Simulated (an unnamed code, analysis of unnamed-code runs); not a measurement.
# NaCl (Fm-3m):Tl_Na, energy along the line between two charge states (+1/0)

How strongly does a change of charge at Tl_Na couple to the lattice of NaCl (Fm-3m)? We take a cell of 64 host atoms with 1 Na taken out and 1 Tl put in, with the states relaxed beforehand.

Main program and level: unnamed code; plane-wave PAW DFT, PBEsol; two charge states of a defect supercell on the line between their minima, with what follows for optical transitions and capture.

## Step 1: Set-up

The cell holds 64 atoms: 31 Na, 32 Cl and 1 Tl. Its edges and angles: a = 11.200 Å, b = 11.200 Å, c = 11.200 Å, α = 90.0°, β = 90.0°, γ = 90.0°. It derives from NaCl (space group Fm-3m). Nearest the centre at fractional (0.500, 0.500, 0.500): Tl57 at 0.00 Å, Cl46 at 2.97 Å, Cl31 at 2.97 Å, Cl53 at 2.98 Å, Cl61 at 2.98 Å, Cl63 at 2.98 Å, Cl62 at 2.98 Å, Na12 at 3.99 Å.

Screening for the image-charge correction: ε∞ = 2.57, ε0 = 6.01, from a response run on this crystal (DFPT, PBEsol) at that run's own cell.

The cell's shortest repeat is 11.2 Å.

Found beforehand by place-levels on the two relaxed states: the level (+1/0) lies 1.04 eV above the valence top of a gap of 5.01 eV (PBEsol).

## Step 2: Charge 0 at its own minimum

This point is the zero of the line: the relaxed structure of the state that holds the electron.

cc1.q0.l0/input.yaml

```yaml
crystal:
  lattice:
    - [11.2, 0.0, 0.0]
    - [0.0, 11.2, 0.0]
    - [0.0, 0.0, 11.2]
  atoms:
    - { symbol: Na, position: [0.00026773617, 0.00016257476, 0.00021752868] }
    - { symbol: Na, position: [0.00023769081, 0.25018016866, 0.25021611018] }
    - { symbol: Na, position: [0.25025377142, 0.00018294119, 0.25024249163] }
    - { symbol: Na, position: [0.250309158, 0.25021722051, 0.00013691813] }
    - { symbol: Cl, position: [0.00020275538, 0.00013999221, 0.24968041296] }
    - { symbol: Cl, position: [0.0002685054, 0.24964125108, 0.00016500796] }
    - { symbol: Cl, position: [0.24972771519, 0.00016220654, 0.00019054878] }
    - { symbol: Cl, position: [0.25093085383, 0.25087440502, 0.25083971457] }
    - { symbol: Na, position: [0.00021595467, 0.00010075673, 0.5002266288] }
    - { symbol: Na, position: [0.00031323665, 0.2501623784, 0.75012537281] }
    - { symbol: Na, position: [0.25034211939, 0.00015350244, 0.75015950255] }
    - { symbol: Na, position: [0.24819252811, 0.24809597374, 0.50013513571] }
    - { symbol: Cl, position: [0.00028488057, 0.00012507311, 0.75074183169] }
    - { symbol: Cl, position: [0.00023614169, 0.24811002101, 0.50015970666] }
    - { symbol: Cl, position: [0.24821448342, 0.00015151262, 0.50019067709] }
    - { symbol: Cl, position: [0.25100410914, 0.25085471367, 0.74942715197] }
    - { symbol: Na, position: [0.00027403124, 0.50015433809, 0.00010511562] }
    - { symbol: Na, position: [0.00023251971, 0.75010500632, 0.25018628874] }
    - { symbol: Na, position: [0.24815643421, 0.50015189443, 0.24803335546] }
    - { symbol: Na, position: [0.25029994457, 0.75011799451, 0.00011259243] }
    - { symbol: Cl, position: [0.00021412455, 0.50015288399, 0.2481211472] }
    - { symbol: Cl, position: [0.00025794154, 0.75066905372, 0.00014170048] }
    - { symbol: Cl, position: [0.24828299942, 0.50016978473, 7.584378e-05] }
    - { symbol: Cl, position: [0.25094531877, 0.7494622087, 0.25081927641] }
    - { symbol: Na, position: [0.00023376135, 0.50009206331, 0.50014267185] }
    - { symbol: Na, position: [0.00030850666, 0.75007808121, 0.75007972071] }
    - { symbol: Na, position: [0.24826330145, 0.50015776591, 0.75211584193] }
    - { symbol: Na, position: [0.24819380274, 0.75218204648, 0.50012512147] }
    - { symbol: Cl, position: [0.0003051474, 0.50013313981, 0.75210137798] }
    - { symbol: Cl, position: [0.00024379067, 0.7521065022, 0.50012829829] }
    - { symbol: Cl, position: [0.23458791772, 0.50013454709, 0.50007552844] }
    - { symbol: Cl, position: [0.25100712757, 0.7494580473, 0.74941306158] }
    - { symbol: Na, position: [0.50024979771, 0.00028000931, 0.00016632386] }
    - { symbol: Na, position: [0.50021608535, 0.24819812023, 0.24804161201] }
    - { symbol: Na, position: [0.75014818716, 0.00021884679, 0.25025704041] }
    - { symbol: Na, position: [0.75023519659, 0.25023767252, 0.00012626538] }
    - { symbol: Cl, position: [0.50020808562, 0.00025237336, 0.24816294513] }
    - { symbol: Cl, position: [0.50026534096, 0.2482641684, 8.845205e-05] }
    - { symbol: Cl, position: [0.75078326601, 0.00019884536, 0.00020266924] }
    - { symbol: Cl, position: [0.74951685168, 0.25091366493, 0.25083560943] }
    - { symbol: Na, position: [0.50021535075, 0.00024118375, 0.50019383965] }
    - { symbol: Na, position: [0.50031716048, 0.2481956762, 0.75214971145] }
    - { symbol: Na, position: [0.75024089897, 0.00019602275, 0.7501714219] }
    - { symbol: Na, position: [0.75228734096, 0.24811647241, 0.50012987395] }
    - { symbol: Cl, position: [0.5002882481, 0.00024338162, 0.75215803503] }
    - { symbol: Cl, position: [0.50024241443, 0.23459542299, 0.50011490254] }
    - { symbol: Cl, position: [0.75221574961, 0.0001855515, 0.50020611418] }
    - { symbol: Cl, position: [0.74961298672, 0.25090540198, 0.74942869092] }
    - { symbol: Na, position: [0.50030211759, 0.50027991057, 1.902134e-05] }
    - { symbol: Na, position: [0.50022851143, 0.75229481125, 0.24802588513] }
    - { symbol: Na, position: [0.75226662515, 0.50020690941, 0.24804492856] }
    - { symbol: Na, position: [0.75022792824, 0.75015693556, 0.00010891229] }
    - { symbol: Cl, position: [0.50020468667, 0.50023650089, 0.23437145223] }
    - { symbol: Cl, position: [0.50026814055, 0.75226219617, 6.902013e-05] }
    - { symbol: Cl, position: [0.75226242659, 0.50019600822, 8.673471e-05] }
    - { symbol: Cl, position: [0.74950884426, 0.74949945001, 0.25083000925] }
    - { symbol: Tl, position: [0.50024326774, 0.5002431038, 0.49999948625] }
    - { symbol: Na, position: [0.50032155147, 0.7522742181, 0.75212117708] }
    - { symbol: Na, position: [0.75236418285, 0.50021800706, 0.75213156367] }
    - { symbol: Na, position: [0.752283917, 0.75223185327, 0.50012247594] }
    - { symbol: Cl, position: [0.50031321186, 0.50021916495, 0.76566314883] }
    - { symbol: Cl, position: [0.50023331694, 0.76589252276, 0.50009204479] }
    - { symbol: Cl, position: [0.7658802425, 0.50016357767, 0.50009505696] }
    - { symbol: Cl, position: [0.74961013557, 0.74949719512, 0.74940847675] }
  host:
    repeats: [2, 2, 2]
    atoms:
      - { symbol: Na, position: [0.0, 0.0, 0.0] }
      - { symbol: Na, position: [0.0, 0.5, 0.5] }
      # ... 6 more atoms of the perfect host
basis:
  ecutwfc: 420
  xc_grid: 2
hamiltonian:
  xc: pbesol
kpoints:
  mp_grid: { grid: [1, 1, 1] }
scf:
  occupations: { method: fermi_dirac, width: 0.01 }
  max_iter: 100
output:
  forces: true
  charged_corrections:
    epsilon: 2.57
    static_epsilon: 6.01
    defect_position: [0.5, 0.5, 0.5]
  eigenvalues: true
checkpoint:
  read: "../q0.relax_smeared.run"
  write: "../cc1.q0.l0.run"
  compress: false
  write_wavefunctions: false
  write_every: 100000
```

Launch:

```bash
dft run input.yaml --threads 4 --pin off --max-ram 14131MiB --backend cpu --events-out ev --progress --plain --runs-dir out
```

Numbers of over 12 decimals in the logs are rounded to 6 here.

The program printed:

```text
[... repeated set-up lines and file paths are left out, and long positions are rounded to six places ...]
Engine: dft, aarch64-unknown-linux-gnu
Pseudopotentials: kind: paw
Pseudopotential: Na, paw, valence charge 9, recommended cutoff 420 eV (normal), Na.paw
Pseudopotential: Cl, paw, valence charge 7, recommended cutoff 420 eV (normal), Cl.paw
Pseudopotential: Tl, paw, valence charge 13, recommended cutoff 420 eV (normal), Tl.paw
Functional definition: PBEsol
  exchange = pbesol_x
  correlation = pbesol_c
Crystal: 64 atoms, lattice volume = 1404.928 Å³
Basis set: ecut = 420 eV, 27609 PW (Γ), exchange–correlation on 150×150×150 points (8 copies of the dense FFT grid, shifted against one another)
Bands: 322, of which v1, the nominal top of the filled ones, is band 258 counted from 1 (257 counted from 0)
Symmetry: 1 space group operations
Space group: P1 (ITA 1), of the structure as read, at distance tolerance 1.1e-4 Å
k-points: 1
Non-local potential: Na, projectors of the file, l = 0: 3, l = 1: 2, l = 2: 1
Non-local potential: Cl, projectors of the file, l = 0: 2, l = 1: 2, l = 2: 2
Non-local potential: Tl, projectors of the file, l = 0: 2, l = 1: 2, l = 2: 2, l = 3: 1
PAW form: soft (Blöchl's): semilocal exchange-correlation on the pseudo side does not see the compensation charge
PAW frozen core: Na, regenerated for the run's functional, and the local potential with it (the file was generated under x = pbe(κ = 0.804, μ = 0.219515), c = pbe(β = 0.066725))
PAW frozen core: Cl, regenerated for the run's functional, and the local potential with it (the file was generated under x = pbe(κ = 0.804, μ = 0.219515), c = pbe(β = 0.066725))
PAW frozen core: Tl, regenerated for the run's functional, and the local potential with it (the file was generated under x = pbe(κ = 0.804, μ = 0.219515), c = pbe(β = 0.066725))
PAW one-centre angular grid: Na, 110 points (default); XC on 64 Gauss nodes
PAW one-centre angular grid: Cl, 110 points (default); XC on 64 Gauss nodes
PAW one-centre angular grid: Tl, 590 points (default); XC on 64 Gauss nodes
Initial density: read from a saved state, or passed on in memory by an earlier SCF of this step, an earlier step, the calling program or the single point that the run made first
Stability of the state it starts from, as read at its close in the unpolarized treatment: not read negative (Ritz values of 1 − χ₀K, real part plus size of imaginary part, from 1.1 to 1.4, by its mixing steps under no symmetry)
Initial wavefunctions: those read from a saved state, or passed on in memory by an earlier step or the calling program
Functional: x = pbesol(κ = 0.804, μ = 0.123457), c = pbesol(β = 0.046)
SCF iter   1: F=—  HF=-91106.770385 eV  |F-HF|=—  |Δ(HF+E_count)|=         —  Δρ=1.55e-6  dr2=3.13e-8  ethr=1.92e-11  ⟨swp⟩=4.0  Hψ=794  notcnv=0
preconditioner: auto → Resta (q_TF=auto, 2.309 Å⁻¹)  ε∞=2.7  [insulator: Δε(μ)=4.001 eV  Ē_g=12.316 eV  σ=0.010 eV  W_gap=1.00  n_scr=256 (ndim 8)  ℏωp=16.2 eV  f_vac=0.018  D(μ)=0.00/eV (n_scr^D=0)  ε∞_Penn≈2.7]
SCF iter   2: F=-91106.770385 eV  HF=-91106.770385 eV  |F-HF|=3.78e-10  |Δ(HF+E_count)|=   8.41e-9  Δρ=5.48e-7  dr2=5.70e-9  ethr=6.07e-12  ⟨swp⟩=3.0  Hψ=842  notcnv=0
SCF 1 converged in 2 iterations: F = -91106.770385 eV  dr2 = 5.70e-9
  greatest PAW one-centre occupation: 0.999 electrons in one spin orbital (limit 2), on the Na atom at site 24 (counted from 0), in its partial waves of l = 0
SCF converged after 2 iterations
Free energy (F): -91106.770385 eV
Harris-Foulkes:  -91106.770385 eV  (|F-HF|=3.78e-10)
Internal energy: -91106.770385 eV  (E = F + TS)
E sigma→0 (E₀):  -91106.770385 eV
Fermi energy:    4.548359 eV
--- Per-component energies (eV) ---
  E_band       = -7170.415256
  E_kinetic    = 9260.004602
  E_local      = -48187.550392  (includes V_loc(G=0)·N_el)
  E_nonlocal   = 4839.310303
  E_hartree    = 16953.239381
  E_xc         = -4833.242347
  E_vxc        = -5595.381869  (∫ρ·V_xc dr)
  E_paw        = -38411.687506  (= ΣΔE_a)
  E_vpaw       = -1393.277148  (= ΣTr[D̂ρ^β])
  E_aug_tail   = 0.002549  (compensation charges beyond the density's cutoff)
  E_ewald      = -30731.090575
  E_core_change = 4.243599  (= ΣΔE_core)
  E_smearing   = -0.000000  (= −TS)
  E_closure    = 0.000000  (closes the sum)
  Σ components = -91106.770385   (vs F -91106.770385, Δ=0.00e0)
--- Forces (eV/Å), atoms counted from 1 ---
  atom   1  Na    -0.00030119    -0.00022868    -0.00029003
  atom   2  Na    -0.00033952     0.00009970    -0.00047443
  [... 9 atoms left out ...]
  atom  12  Na     0.00029071     0.00039695     0.00012983
  [... 6 atoms left out ...]
  atom  19  Na     0.00057863     0.00052064     0.00024155
  [... 11 atoms left out ...]
  atom  31  Cl    -0.00038841     0.00010271     0.00046106
  [... 2 atoms left out ...]
  atom  34  Na     0.00031258     0.00021415     0.00047862
  [... 11 atoms left out ...]
  atom  46  Cl    -0.00001260    -0.00074311    -0.00000149
  [... 6 atoms left out ...]
  atom  53  Cl     0.00044643    -0.00016035    -0.00035066
  [... 3 atoms left out ...]
  atom  57  Tl    -0.00022313    -0.00018034     0.00067340
  [... 3 atoms left out ...]
  atom  61  Cl    -0.00014410     0.00015996     0.00073325
  atom  62  Cl     0.00027440     0.00020025     0.00028613
  atom  63  Cl     0.00074923     0.00027562     0.00027247
  [... 1 atom left out ...]
  max |Σ_I F_I| component: 1.48e-5 eV/Å
--- Band table (eV) ---
  k-point 0: bands = ["-47.1889", "-47.1888", "-47.1887", "-47.1887", [... 314 left out ...] "11.0025", "11.0026", "11.0798", "11.0799"]
```

It took 7 s on 4 threads of Arm Neoverse V1, shared host; peak memory 1.5 GiB; 26 s of CPU time.

## Step 3: Single points along the line

To see how much energy the lattice takes up, both states are solved on one line of structures that joins their minima and runs past them.

Structures on the straight line R(λ) = R₀ + λ (R₁ − R₀), with the centre of mass held: λ = 0 is the minimum of charge 0, λ = 1 that of charge +1. Each run starts from a saved state.

One of them, charge +1, moment 1, at λ = -1:

The input cc1.qp1_M1.lm1/input.yaml repeats cc1.q0.l0/input.yaml but for the atoms, which stand at λ = -1, and these sections:

```yaml
total_charge: 1
magnetization:
  spin_polarized: true
  initial_magnetization: 1
  spin_locking: { lock_magnetization: hard }
output:
  forces: true
  charged_corrections:
    epsilon: 2.57
    static_epsilon: 6.01
    defect_position: [0.5, 0.5, 0.5]
checkpoint:
  read: "../qp1_M1.relax_smeared.run"
  write: "../cc1.qp1_M1.lm1.run"
  compress: false
  write_wavefunctions: false
  write_every: 100000
```

The program printed:

```text
[...]
Warning: checkpoint.read: the run can stay near the saved state's solution: 64 site(s) moved relative to the saved geometry (max |Δs| = 3.265e-2 fractional); [...]
[...]
Crystal: 64 atoms, lattice volume = 1404.928 Å³
Basis set: ecut = 420 eV, 27609 PW (Γ), exchange–correlation on 150×150×150 points (8 copies of the dense FFT grid, shifted against one another)
[...]
E_corr1          = +0.709701  (monopole, q²α_M/2εL)
  F Makov-Payne    = n/a  (the rows are of the electrons' constant alone; dft place-levels tells what screens the charge)
  no potential alignment in this run, which stands beside a crystal: run the host's input off dft write-host-input, and read the two finished runs by dft place-levels (neither reads a slab, a wire or a sheet, whose cell leaves a vacuum)
--- Band table (eV) ---
[...]
[key lines of the parts left out:]
SCF converged after 14 iterations
Magnetization: 1.0000 μB (258.0000 up, 257.0000 down)
Free energy (F): -91107.592624 eV
Fermi energy:    1.472041 (↑ 3.922403, ↓ 1.472041) eV
```

It took 36 s on 4 threads; peak memory 2.5 GiB.

One of them, charge 0, at λ = -1:

The input cc1.q0.lm1/input.yaml has the atoms of cc1.qp1_M1.lm1/input.yaml; these sections differ:

```yaml
checkpoint:
  read: "../q0.relax_smeared.run"
  write: "../cc1.q0.lm1.run"
  compress: false
  write_wavefunctions: false
  write_every: 100000
```

Left out against it: total_charge and magnetization.

The program printed:

```text
[...]
Crystal: 64 atoms, lattice volume = 1404.928 Å³
Basis set: ecut = 420 eV, 27609 PW (Γ), exchange–correlation on 150×150×150 points (8 copies of the dense FFT grid, shifted against one another)
Bands: 322, of which v1, the nominal top of the filled ones, is band 258 counted from 1 (257 counted from 0)
Symmetry: 1 space group operations
[...]
k-points: 1
[...]
atom  46  Cl     0.00015514     1.09274739    -0.00062635
  [... 6 atoms left out ...]
  atom  53  Cl     0.00062035    -0.00013464     1.09375141
  [... 3 atoms left out ...]
  atom  57  Tl    -0.00017792    -0.00073158     0.00122088
  [... 3 atoms left out ...]
  atom  61  Cl    -0.00053911     0.00017579    -1.09181338
  atom  62  Cl     0.00059186    -1.09422828    -0.00002947
  atom  63  Cl    -1.09227234     0.00109590     0.00003706
  [... 1 atom left out ...]
  max |Σ_I F_I| component: 7.84e-6 eV/Å
--- Band table (eV) ---
[...]
[key lines of the parts left out:]
SCF converged after 7 iterations
Free energy (F): -91106.091663 eV
Fermi energy:    4.028924 eV
```

It took 14 s on 4 threads; peak memory 1.5 GiB.

Energies over each state's lowest point (eV):

| λ | Q (amu½ Å) | charge +1, moment 1 | charge 0 |
| --- | --- | --- | --- |
| -1 | -2.887 | 1.8837 * | 0.6787 |
| -0.5 | -1.443 | 1.1755 * | 0.1666 |
| 0 | 0.000 | 0.5602 | 0.0000 |
| 0.25 | 0.722 | 0.3233 | 0.0417 |
| 0.5 | 1.443 | 0.1476 | 0.1671 |
| 0.75 | 2.165 | 0.0380 | 0.3780 |
| 1 | 2.887 | 0.0000 | 0.6767 |
| 1.5 | 4.330 | 0.1662 | 1.5501 |
| 2 | 5.773 | 0.7129 | 2.8034 |

A star marks a point that may lie on another electronic state: levels at the Fermi energy are partly filled, the spin density has changed much against the state's minimum, or the energy drops under the curve of the other points.

The 18 points took 6.3 min together, 14 s each at the median.

On a common scale the upper curve is charge +1 with an electron at the conduction bottom, so its minimum is set 3.98 eV (gap less level) over that of charge 0.

## Step 4: Analysis of the line

Each curve is fitted by a parabola E = ½ Ω² Q² through its own minimum; ħΩ is the phonon energy of the one effective mode and S = relaxation energy / ħΩ its Huang–Rhys factor.

Starred points are left out of the fits.

ΔQ = 2.887 amu½ Å, ΔR = 0.494 Å, so the mode's mass is 34.1 amu. Point groups read at 0.1 Å tolerance: m-3m (lower state), m-3m (upper state).

| state | ħΩ (meV) | relaxation energy (eV) | S | largest miss of the parabola (meV) |
| --- | --- | --- | --- | --- |
| charge +1, moment 1 | 25.1 | 0.560 | 22.32 | 84.9 |
| charge 0 | 26.4 | 0.677 | 25.61 | 20.4 |

The fit is rough: for the upper state it misses by up to 85 meV, the two points next to the minimum give ħΩ = 24 meV, and relaxation energy and ΔQ alone give 24 meV; for the lower state it misses by up to 20 meV, the two points next to the minimum give ħΩ = 26 meV, and relaxation energy and ΔQ alone give 26 meV.

Move from the lower to the upper state's minimum by atom:

| atom | x (Å) | y (Å) | z (Å) | size |
| --- | --- | --- | --- | --- |
| Cl53 | 0.000 | 0.000 | 0.181 | 0.181 |
| Cl62 | 0.000 | -0.181 | 0.000 | 0.181 |
| Cl63 | -0.180 | 0.000 | 0.000 | 0.180 |
| Cl31 | 0.180 | 0.000 | 0.000 | 0.180 |
| Cl46 | 0.000 | 0.179 | 0.000 | 0.179 |
| Cl61 | -0.001 | 0.000 | -0.179 | 0.179 |
| Na27 | -0.032 | 0.000 | 0.032 | 0.045 |
| Na42 | -0.001 | -0.032 | 0.032 | 0.045 |
| Na12 | -0.032 | -0.031 | 0.000 | 0.045 |
| Na60 | 0.032 | 0.031 | 0.000 | 0.045 |
| Na34 | 0.000 | -0.032 | -0.031 | 0.045 |
| Na58 | 0.000 | 0.031 | 0.032 | 0.045 |

(Continued in part 2 of 3.)

[Logs are printed without paths, hosts, clocks, repeated set-up lines and the standing remarks that a program may print on its own settings, such as how far it seeks lower states.]

[Hosts, paths, dates, database ids (printed as entryN), source tags and the programs' standing remarks are cut or masked in the printed files.]

[For some hosts the program warned that the k-mesh of the response run may be too coarse for force constants and the static dielectric constant; such warnings are not shown here.]
